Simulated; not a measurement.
# Calculated records

```xyz
3
Lattice="4.147 0.000 0.000 -2.073 3.591 0.000 0.000 0.000 18.595" Properties=species:S:1:pos:R:3 subject="Angle-resolved view of monolayer BiTeBr" method="DFT, LDA, plane-wave PAW, default files, scalar-relativistic" program="unnamed code" settings_of_one_run="cutoff 420 eV, 6×6×1 k-mesh, Fermi-Dirac occupations, smearing width 0.02 eV, photon energies (21.2, 150, 1253.6, 1486.7, 8047.8) eV, gaussian fwhm 0.3 eV, lorentzian fwhm at zero 0.2 eV, lorentzian slope 0.05 eV per eV, sample temperature 77 K, light unpolarised, analyser angle 54.7 deg from the beam (unpolarised) or the polarisation (linear), emission gaussian fwhm 0.8 eV, DOS method Gaussian, spectral half width 0.08 eV, supercell matrix ([1, 0, 0], [0, 1, 0], [0, 0, 1]), paw, dipole on" cost="4 runs, 84 s in all on 2 threads of Intel Xeon Platinum 8259CL at 2.50GHz (Skylake/Cascade Lake), shared host (the runs of this entry)" notes="The program’s warnings: gradients without spin orbit and xc potential rough in thin density. At 1486.7 eV the valence spectrum has its highest listed peaks within 13 eV at 0.5 eV (Te 5p), 1.2 eV (mixed, Te 5p leading), 2.1 eV (Br 4p), 2.7 eV (Br 4p) and 9.2 eV (Te 5s), and the deeper Bi 5d line at 22.2 eV is higher still (without the spin–orbit splitting that a measurement shows). Spin–orbit coupling is left out, which matters for the heavy atoms here. The affinity uses the Kohn–Sham gap, which is too small, so the true affinity is lower and the true ionisation potential usually higher." ionisation_potential="5.80 eV (upper face; lower face 6.49 eV)" electron_affinity_kohn_sham="4.08 eV (slab's lowest empty level against the upper vacuum)"
Te    0.000    2.394   11.101
Bi    0.000    0.000    9.331
Br    2.073    1.197    7.523
```

[Logs are printed without paths, hosts, clocks, repeated set-up lines and the standing remarks that a program may print on its own settings, such as how far it seeks lower states.]

[Hosts, paths, dates, database ids (printed as entryN), source tags and the programs' standing remarks are cut or masked in the printed files.]

[Maps of the electrostatic potential energy from the program leave out the sawtooth potential of an applied field or a dipole correction, so their vacuum need not be flat; work functions include it.]
